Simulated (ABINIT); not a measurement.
# Quasiparticle gap of PtSeS (P3m1) in ABINIT, part 2 of 3

How does a plane-wave GW calculation on PtSeS (P3m1) run from the first input to the gap?

ABINIT 10.8.3; LDA and many-body steps on it, plane waves. Known limits of the many-body steps: not at the basis limit; no spin polarisation; d states lean on the start; no spin-orbit coupling; coarse k mesh.

So far. Step 2 (Ground state): The gap is indirect, with the least direct gap 0.76 eV higher.

## (3) Bands along the symmetry lines

Level of this step: DFT, LDA, plane waves, norm-conserving pseudopotentials (ABINIT).

The cheap functional maps the bands first; the places of the edges decide which points the dearer methods must see.

Contents of run.abi:

```
acell 3*1.0 Angstrom
rprim 
  3.682483399834 -0.000000000008 0.000000000000
  -1.841241699910 3.189124173275 0.000000000000
  0.000000000000 0.000000000000 5.426380000000
ntypat 3
znucl 78 34 16
natom 3
typat 1 2 3
xred 
  0.333333333333 0.666666666667 0.008069000000
  -0.000000000000 0.000000000000 0.761670000000
  0.666666666667 0.333333333333 0.230261000000
pp_dirpath "pseudos"
pseudos "Pt.upf, Se.upf, S.upf"
ecut 48
iscf -2
irdden 1
kptopt 0
nkpt 75
kpt 
  0.00000000 0.00000000 0.00000000
  0.06250000 0.00000000 0.00000000
  0.12500000 0.00000000 0.00000000
  0.18750000 0.00000000 0.00000000
  0.25000000 0.00000000 0.00000000
  0.31250000 0.00000000 0.00000000
  0.37500000 0.00000000 0.00000000
  0.43750000 0.00000000 0.00000000
  0.50000000 0.00000000 0.00000000
  0.47916667 0.04166667 0.00000000
  0.45833333 0.08333333 0.00000000
  0.43750000 0.12500000 0.00000000
  0.41666666 0.16666666 0.00000000
  0.39583333 0.20833333 0.00000000
  0.37500000 0.25000000 0.00000000
  0.35416666 0.29166666 0.00000000
  0.33333333 0.33333333 0.00000000
  0.29166666 0.29166666 0.00000000
  0.25000000 0.25000000 0.00000000
  0.20833333 0.20833333 0.00000000
  0.16666666 0.16666666 0.00000000
  0.12500000 0.12500000 0.00000000
  0.08333333 0.08333333 0.00000000
  0.04166667 0.04166667 0.00000000
  0.00000000 0.00000000 0.00000000
  0.00000000 0.00000000 0.06250000
  0.00000000 0.00000000 0.12500000
  0.00000000 0.00000000 0.18750000
  0.00000000 0.00000000 0.25000000
  0.00000000 0.00000000 0.31250000
  0.00000000 0.00000000 0.37500000
  0.00000000 0.00000000 0.43750000
  0.00000000 0.00000000 0.50000000
  0.06250000 0.00000000 0.50000000
  0.12500000 0.00000000 0.50000000
  0.18750000 0.00000000 0.50000000
  0.25000000 0.00000000 0.50000000
  0.31250000 0.00000000 0.50000000
  0.37500000 0.00000000 0.50000000
  0.43750000 0.00000000 0.50000000
  0.50000000 0.00000000 0.50000000
  0.47916667 0.04166667 0.50000000
  0.45833333 0.08333333 0.50000000
  0.43750000 0.12500000 0.50000000
  0.41666666 0.16666666 0.50000000
  0.39583333 0.20833333 0.50000000
  0.37500000 0.25000000 0.50000000
  0.35416666 0.29166666 0.50000000
  0.33333333 0.33333333 0.50000000
  0.29166666 0.29166666 0.50000000
  0.25000000 0.25000000 0.50000000
  0.20833333 0.20833333 0.50000000
  0.16666666 0.16666666 0.50000000
  0.12500000 0.12500000 0.50000000
  0.08333333 0.08333333 0.50000000
  0.04166667 0.04166667 0.50000000
  0.00000000 0.00000000 0.50000000
  0.50000000 0.00000000 0.50000000
  0.50000000 0.00000000 0.43750000
  0.50000000 0.00000000 0.37500000
  0.50000000 0.00000000 0.31250000
  0.50000000 0.00000000 0.25000000
  0.50000000 0.00000000 0.18750000
  0.50000000 0.00000000 0.12500000
  0.50000000 0.00000000 0.06250000
  0.50000000 0.00000000 0.00000000
  0.33333333 0.33333333 0.50000000
  0.33333333 0.33333333 0.43750000
  0.33333333 0.33333333 0.37500000
  0.33333333 0.33333333 0.31250000
  0.33333333 0.33333333 0.25000000
  0.33333333 0.33333333 0.18750000
  0.33333333 0.33333333 0.12500000
  0.33333333 0.33333333 0.06250000
  0.33333333 0.33333333 0.00000000
istwfk *1
nband 31
nbdbuf 2
tolwfr 1e-08
nstep 40
prtwf 0
prtvol 0
indata_prefix "in"
outdata_prefix "out"
tmpdata_prefix "tmp"
```

Run with:

```
OMP_NUM_THREADS=1 mpirun -n 4 abinit run.abi > log
```

Numbers of over 12 decimals in the logs are rounded to 6 here.

Output:

```text
.Version 10.8.3 of ABINIT. v10.8.2 released Aug 2026.

 Symmetries : space group P3 m 1 (#156); Bravais hP (primitive hexag.)
[... echo of the input left out ...]
== DATASET  1 ==================================================================
-   mpi_nproc: 4, omp_nthreads: 1 (-1 if OMP is not activated)

--- !DatasetInfo
iteration_state: {dtset: 1, }
dimensions: {natom: 3, nkpt: 75, mband: 31, nsppol: 1, nspinor: 1, nspden: 1, mpw: 6860, }
cutoff_energies: {ecut:  48.0, pawecutdg:  -1.0, }
electrons: {nelect:   4.80000000E+01, charge:   0.00000000E+00, occopt:   1.00000000E+00, tsmear:   1.00000000E-02, }

 Real(R)+Recip(G) space primitive vectors, cartesian coordinates (Bohr,Bohr^-1):
 R(1)=  6.9588851  0.0000000  0.0000000  G(1)=  0.1437012  0.0829659  0.0000000
 R(2)= -3.4794425  6.0265713  0.0000000  G(2)=  0.0000000  0.1659318  0.0000000
 R(3)=  0.0000000  0.0000000 10.2543721  G(3)=  0.0000000  0.0000000  0.0975194
 Unit cell volume ucvol=  4.3005008E+02 bohr^3
 Angles (23,13,12)=  9.00000000E+01  9.00000000E+01  1.20000000E+02 degrees

 getcut: wavevector=  0.0000  0.0000  0.0000  ngfft=  45  45  64
         ecut(hartree)=     48.000   => boxcut(ratio)=   2.00118

--- Pseudopotential description ------------------------------------------------
- Pt Generated using ONCVPSP code by D. R. Hamann
- 78.00000  18.00000  180309                  znucl, zion, pspdat
12 -1012 3 -1 1340                            pspcod,pspxc,lmax,lloc,mmax
     nproj     2     2     2     2
  pspatm : epsatm=   26.53268550
         --- l  ekb(1:nproj) -->
             0   18.400652    1.770248
             1    8.032970    1.205561
             2    2.335004    0.351029
[...]
pspatm: atomic psp has been read  and splines computed

- Se Generated using ONCVPSP code by D. R. Hamann
- 34.00000  24.00000  180309                  znucl, zion, pspdat
12 -1012 2 -1 1198                            pspcod,pspxc,lmax,lloc,mmax
     nproj     2     2     2     0
  pspatm : epsatm=   25.89836092
         --- l  ekb(1:nproj) -->
[...]
pspatm: atomic psp has been read  and splines computed

- S Generated using ONCVPSP code by D. R. Hamann
- 16.00000   6.00000  180309                  znucl, zion, pspdat
12 -1012 2 -1 1132                            pspcod,pspxc,lmax,lloc,mmax
     nproj     2     2     2     0
  pspatm : epsatm=    8.64647033
         --- l  ekb(1:nproj) -->
[...]
pspatm: atomic psp has been read  and splines computed

--------------------------------------------------------------------------------

================================================================================
 prteigrs : about to open file out_EIG
 Non-SCF case, kpt    1 (  0.00000  0.00000  0.00000), residuals and eigenvalues=
  3.88E-09  2.89E-09  5.55E-09  2.00E-09  7.90E-09  1.43E-09  5.22E-09  8.46E-09
[...]
6.1686E-01
[...]
Non-SCF case, kpt   74 (  0.33333  0.33333  0.06250), residuals and eigenvalues=
[...]
6.2619E-01
 Non-SCF case, kpt   75 (  0.33333  0.33333  0.00000), residuals and eigenvalues=
[...]
9.1380E-02  9.5002E-02  1.2759E-01  1.5491E-01  1.9152E-01  1.9982E-01
  2.6219E-01  2.7336E-01  4.1890E-01  5.3425E-01  5.7294E-01  5.8701E-01
  6.2642E-01

--- !ResultsGS
iteration_state: {dtset: 1, }
comment   : Summary of ground state results
lattice_vectors:
- [  6.9588851,  -0.0000000,   0.0000000, ]
- [ -3.4794425,   6.0265713,   0.0000000, ]
- [  0.0000000,   0.0000000,  10.2543721, ]
lattice_lengths: [   6.95889,    6.95889,   10.25437, ]
lattice_angles: [ 90.000,  90.000, 120.000, ] # degrees, (23, 13, 12)
lattice_volume:   4.3005008E+02
convergence: {deltae:  0.000E+00, res2:  0.000E+00, residm:  9.951E-09, diffor:  0.000E+00, }
etotal    :  -4.83264897E+02
entropy   :   0.00000000E+00
fermie    :   2.47922502E-01
cartesian_stress_tensor: null
pressure_GPa: null
xred      :
- [  3.3333E-01,   6.6667E-01,   8.0690E-03, Pt]
- [ -3.3336E-13,   3.3325E-13,   7.6167E-01, Se]
- [  6.6667E-01,   3.3333E-01,   2.3026E-01,  S]
cartesian_forces: null
force_length_stats: {min: null, max: null, mean: null, }

 Integrated electronic density in atomic spheres:
 ------------------------------------------------
 Atom  Sphere_radius  Integrated_density
[...]
================================================================================

 ----iterations are completed or convergence reached----

 Mean square residual over all n,k,spin=   51.361E-10; max=  99.511E-10
 reduced coordinates (array xred) for    3 atoms
[...]
-0.000000000000      0.000000000000      0.761670000000
       0.666666666666      0.333333333334      0.230261000000

 cartesian coordinates (angstrom) at end:
    1      2.83e-12     2.126083     0.043785
    2     -1.84e-12     1.06e-12     4.133111
    3      1.841242     1.063041     1.249484
 length scales=  1.889726125908  1.889726125908  1.889726125908 bohr
              =  1.000000000000  1.000000000000  1.000000000000 angstroms
 prteigrs : about to open file out_EIG
 Eigenvalues (hartree) for nkpt=  75  k points:
 kpt#   1, nband= 31, wtk=  1.00000, kpt=  0.0000  0.0000  0.0000 (reduced coord)
[...]
kpt#   2, nband= 31, wtk=  1.00000, kpt=  0.0625  0.0000  0.0000 (reduced coord)
[...]
kpt#   3, nband= 31, wtk=  1.00000, kpt=  0.1250  0.0000  0.0000 (reduced coord)
[...]
kpt#  74, nband= 31, wtk=  1.00000, kpt=  0.3333  0.3333  0.0625 (reduced coord)
[...]
0.26392    0.27521    0.42083    0.53418    0.57143    0.58431    0.62619
 kpt#  75, nband= 31, wtk=  1.00000, kpt=  0.3333  0.3333  0.0000 (reduced coord)
[...]
-1.52665   -1.52663   -1.52544   -1.52541   -1.52498   -0.23641   -0.22034    0.02054
   0.04056    0.04256    0.09138    0.09500    0.12759    0.15491    0.19152    0.19982
   0.26219    0.27336    0.41890    0.53425    0.57294    0.58701    0.62642

== END DATASET(S) ==============================================================
================================================================================

 -outvars: echo values of variables after computation  --------
            nband          31
             nkpt          75
          spgroup         156
 [... the other variables as echoed above ...]

 Calculation completed.
```

Wall time 2.1 min (4 MPI ranks of Intel Xeon Platinum 8259CL at 2.50GHz (Skylake/Cascade Lake), shared host); peak memory 0.58 GiB.

Numbers from this step:

| Quantity | Value |
| --- | --- |
| gap | 0.3791 eV |
| k of the valence top | 0.0417, 0.0417, 0 |
| k of the conduction bottom | 0.3333, 0.3333, 0 |
| least direct gap | 1.148 eV |

The gap is 0.379 eV, −0.009 eV from the run before at this level.

The electronic bands at the labelled points (eV, zero at the top of the highest filled band):

| point | band 21 | band 22 | band 23 | band 24 | band 25 | band 26 | band 27 | band 28 |
| --- | --- | --- | --- | --- | --- | --- | --- | --- |
| Γ | -2.07 | -0.86 | -0.86 | -0.01 | 1.97 | 1.97 | 4.15 | 4.54 |
| halfway | -2.93 | -1.56 | -1.28 | -0.89 | 1.26 | 1.91 | 5.16 | 6.50 |
| M | -3.00 | -2.80 | -2.80 | -2.46 | 1.23 | 2.27 | 4.77 | 5.94 |
| halfway | -3.12 | -2.81 | -2.26 | -1.38 | 0.94 | 1.25 | 4.81 | 7.11 |
| K | -3.28 | -2.54 | -1.54 | -1.32 | 0.38 | 0.68 | 4.64 | 7.78 |
| halfway | -2.94 | -1.89 | -1.68 | -0.34 | 0.95 | 1.63 | 5.54 | 6.96 |
| Γ | -2.07 | -0.86 | -0.86 | -0.01 | 1.97 | 1.97 | 4.15 | 4.54 |
| halfway | -2.17 | -0.96 | -0.96 | -0.79 | 2.17 | 2.17 | 4.66 | 5.23 |
| A | -2.46 | -1.38 | -1.05 | -1.05 | 2.37 | 2.37 | 5.08 | 6.09 |
| halfway | -2.85 | -1.37 | -1.12 | -0.91 | 0.71 | 1.61 | 4.90 | 6.46 |
| L | -2.97 | -2.66 | -2.51 | -1.40 | 1.59 | 1.77 | 4.37 | 5.14 |
| halfway | -3.12 | -2.93 | -1.93 | -1.66 | 1.42 | 1.98 | 5.10 | 6.11 |
| H | -3.49 | -3.07 | -1.95 | -1.78 | 1.53 | 2.01 | 6.22 | 7.22 |
| halfway | -2.85 | -1.40 | -1.34 | -1.03 | 0.68 | 1.40 | 5.56 | 6.72 |
| A | -2.46 | -1.38 | -1.05 | -1.05 | 2.37 | 2.37 | 5.08 | 6.09 |
| jump to L | -2.97 | -2.66 | -2.51 | -1.40 | 1.59 | 1.77 | 4.37 | 5.14 |
| halfway | -2.98 | -2.68 | -2.67 | -1.97 | 1.64 | 1.92 | 4.17 | 5.63 |
| M | -3.00 | -2.80 | -2.80 | -2.46 | 1.23 | 2.27 | 4.77 | 5.94 |
| jump to H | -3.49 | -3.07 | -1.95 | -1.78 | 1.53 | 2.01 | 6.22 | 7.22 |
| halfway | -3.33 | -2.86 | -1.78 | -1.59 | 0.96 | 1.33 | 5.37 | 7.76 |
| K | -3.28 | -2.54 | -1.54 | -1.32 | 0.38 | 0.68 | 4.64 | 7.78 |

## (4) Empty states on the mesh, 3×3×2 mesh, 72 bands

The sums over transitions need many empty states on a uniform mesh; this step solves for them.

Contents of run.abi:

```
acell 3*1.0 Angstrom
rprim 
  3.682483399834 -0.000000000008 0.000000000000
  -1.841241699910 3.189124173275 0.000000000000
  0.000000000000 0.000000000000 5.426380000000
ntypat 3
znucl 78 34 16
natom 3
typat 1 2 3
xred 
  0.333333333333 0.666666666667 0.008069000000
  -0.000000000000 0.000000000000 0.761670000000
  0.666666666667 0.333333333333 0.230261000000
pp_dirpath "pseudos"
pseudos "Pt.upf, Se.upf, S.upf"
ecut 48
ngkpt 3 3 2
nshiftk 1
shiftk 0 0 0
kptopt 1
chksymbreak 0
iscf -2
irdden 1
istwfk *1
nband 72
nbdbuf 6
tolwfr 1e-09
nstep 60
prtvol 0
indata_prefix "in"
outdata_prefix "out"
tmpdata_prefix "tmp"
```

Output:

```text
.Version 10.8.3 of ABINIT. v10.8.2 released Aug 2026.

 Symmetries : space group P3 m 1 (#156); Bravais hP (primitive hexag.)
[... echo of the input left out ...]
== DATASET  1 ==================================================================
-   mpi_nproc: 4, omp_nthreads: 1 (-1 if OMP is not activated)

--- !DatasetInfo
iteration_state: {dtset: 1, }
dimensions: {natom: 3, nkpt: 6, mband: 72, nsppol: 1, nspinor: 1, nspden: 1, mpw: 6848, }
cutoff_energies: {ecut:  48.0, pawecutdg:  -1.0, }
electrons: {nelect:   4.80000000E+01, charge:   0.00000000E+00, occopt:   1.00000000E+00, tsmear:   1.00000000E-02, }

 Real(R)+Recip(G) space primitive vectors, cartesian coordinates (Bohr,Bohr^-1):
 R(1)=  6.9588851  0.0000000  0.0000000  G(1)=  0.1437012  0.0829659  0.0000000
 R(2)= -3.4794425  6.0265713  0.0000000  G(2)=  0.0000000  0.1659318  0.0000000
 R(3)=  0.0000000  0.0000000 10.2543721  G(3)=  0.0000000  0.0000000  0.0975194
 Unit cell volume ucvol=  4.3005008E+02 bohr^3
 Angles (23,13,12)=  9.00000000E+01  9.00000000E+01  1.20000000E+02 degrees

 getcut: wavevector=  0.0000  0.0000  0.0000  ngfft=  45  45  64
         ecut(hartree)=     48.000   => boxcut(ratio)=   2.00118

--- Pseudopotential description ------------------------------------------------
- Pt Generated using ONCVPSP code by D. R. Hamann
- 78.00000  18.00000  180309                  znucl, zion, pspdat
12 -1012 3 -1 1340                            pspcod,pspxc,lmax,lloc,mmax
     nproj     2     2     2     2
  pspatm : epsatm=   26.53268550
         --- l  ekb(1:nproj) -->
             0   18.400652    1.770248
             1    8.032970    1.205561
             2    2.335004    0.351029
[...]
pspatm: atomic psp has been read  and splines computed

- Se Generated using ONCVPSP code by D. R. Hamann
- 34.00000  24.00000  180309                  znucl, zion, pspdat
12 -1012 2 -1 1198                            pspcod,pspxc,lmax,lloc,mmax
     nproj     2     2     2     0
  pspatm : epsatm=   25.89836092
         --- l  ekb(1:nproj) -->
[...]
pspatm: atomic psp has been read  and splines computed

- S Generated using ONCVPSP code by D. R. Hamann
- 16.00000   6.00000  180309                  znucl, zion, pspdat
12 -1012 2 -1 1132                            pspcod,pspxc,lmax,lloc,mmax
     nproj     2     2     2     0
  pspatm : epsatm=    8.64647033
         --- l  ekb(1:nproj) -->
[...]
pspatm: atomic psp has been read  and splines computed

--------------------------------------------------------------------------------

================================================================================
 prteigrs : about to open file out_EIG
 Non-SCF case, kpt    1 (  0.00000  0.00000  0.00000), residuals and eigenvalues=
  4.23E-10  3.30E-10  4.93E-10  2.86E-10  3.24E-10  3.13E-10  7.73E-10  4.14E-10
  3.12E-10  7.18E-10  4.42E-10  2.91E-10  6.28E-10  4.07E-10  5.17E-10  5.82E-10
  2.98E-10  9.89E-10  3.14E-10  3.56E-10  2.22E-10  2.68E-10  7.88E-10  4.34E-10
[...]
-7.3791E+00 -5.1757E+00 -5.1757E+00 -5.1744E+00 -3.4047E+00 -1.7160E+00
 -1.7160E+00 -1.7131E+00 -1.5266E+00 -1.5266E+00 -1.5254E+00 -1.5254E+00
 -1.5250E+00 -2.9725E-01 -2.0918E-01  1.4438E-02  2.8189E-02  2.8189E-02
[...]
1.4991E+00  1.5525E+00  1.5693E+00  1.5693E+00  1.5726E+00  1.6311E+00
  1.6627E+00  1.7009E+00  1.7009E+00  1.7236E+00  1.7544E+00  1.7919E+00
 prteigrs : prtvol=0 or 1, do not print more k-points.

--- !ResultsGS
iteration_state: {dtset: 1, }
comment   : Summary of ground state results
lattice_vectors:
- [  6.9588851,  -0.0000000,   0.0000000, ]
- [ -3.4794425,   6.0265713,   0.0000000, ]
- [  0.0000000,   0.0000000,  10.2543721, ]
lattice_lengths: [   6.95889,    6.95889,   10.25437, ]
lattice_angles: [ 90.000,  90.000, 120.000, ] # degrees, (23, 13, 12)
lattice_volume:   4.3005008E+02
convergence: {deltae:  0.000E+00, res2:  0.000E+00, residm:  9.909E-10, diffor:  0.000E+00, }
etotal    :  -4.83264897E+02
entropy   :   0.00000000E+00
fermie    :   2.47922502E-01
cartesian_stress_tensor: null
pressure_GPa: null
xred      :
- [  3.3333E-01,   6.6667E-01,   8.0690E-03, Pt]
- [ -3.3336E-13,   3.3325E-13,   7.6167E-01, Se]
- [  6.6667E-01,   3.3333E-01,   2.3026E-01,  S]
cartesian_forces: null
force_length_stats: {min: null, max: null, mean: null, }

 Integrated electronic density in atomic spheres:
 ------------------------------------------------
 Atom  Sphere_radius  Integrated_density
[...]
================================================================================

 ----iterations are completed or convergence reached----

 Mean square residual over all n,k,spin=   52.690E-11; max=  99.088E-11
 reduced coordinates (array xred) for    3 atoms
[...]
-0.000000000000      0.000000000000      0.761670000000
       0.666666666666      0.333333333334      0.230261000000

 cartesian coordinates (angstrom) at end:
    1      2.83e-12     2.126083     0.043785
    2     -1.84e-12     1.06e-12     4.133111
    3      1.841242     1.063041     1.249484
 length scales=  1.889726125908  1.889726125908  1.889726125908 bohr
              =  1.000000000000  1.000000000000  1.000000000000 angstroms
 prteigrs : about to open file out_EIG
 Eigenvalues (hartree) for nkpt=   6  k points:
 kpt#   1, nband= 72, wtk=  0.05556, kpt=  0.0000  0.0000  0.0000 (reduced coord)
[...]
1.39111    1.39111    1.48519    1.48519    1.49907    1.55246    1.56929    1.56929
   1.57263    1.63114    1.66271    1.70093    1.70093    1.72360    1.75440    1.79193
 prteigrs : prtvol=0 or 1, do not print more k-points.

== END DATASET(S) ==============================================================
================================================================================

 -outvars: echo values of variables after computation  --------
            nband          72
             nkpt           6
          spgroup         156
 [... the other variables as echoed above ...]

 Calculation completed.
```

Elapsed: 45 s, on 4 MPI ranks; peak memory 0.38 GiB.

Numbers from this step:

```
gap                                                           : 0.3883 eV
k of the valence top                                          : 0, 0, 0
k of the conduction bottom                                    : 0.3333, 0.3333, 0
least direct gap                                              : 1.697 eV
k points computed                                             : 6
lowest point of the top converged band, above the valence top : 35.50 eV
```

On this mesh the gap is 0.388 eV.

(Continued in part 3 of 3.)

[Paths, hosts, dates, memory and timing lines, banners, echoed tables and standing remarks are left out of the program output.]

[Logs are printed without paths, hosts, clocks, repeated set-up lines and the standing remarks that a program may print on its own settings, such as how far it seeks lower states.]

[Runs of the session that timed out or met a known fault of the program may be left out.]

[Hosts, paths, dates, database ids (printed as entryN), source tags and the programs' standing remarks are cut or masked in the printed files.]

[G0W0 gaps are taken among the corrected bands and points alone; a level outside them can change the order at an edge.]

[Where the unnamed code stands beside ABINIT at settings called matched, ABINIT's density can come from a denser mesh and the files from another edition; pairs whose starting gaps differed by over 0.03 eV were left out, so agreement reads better than it is.]
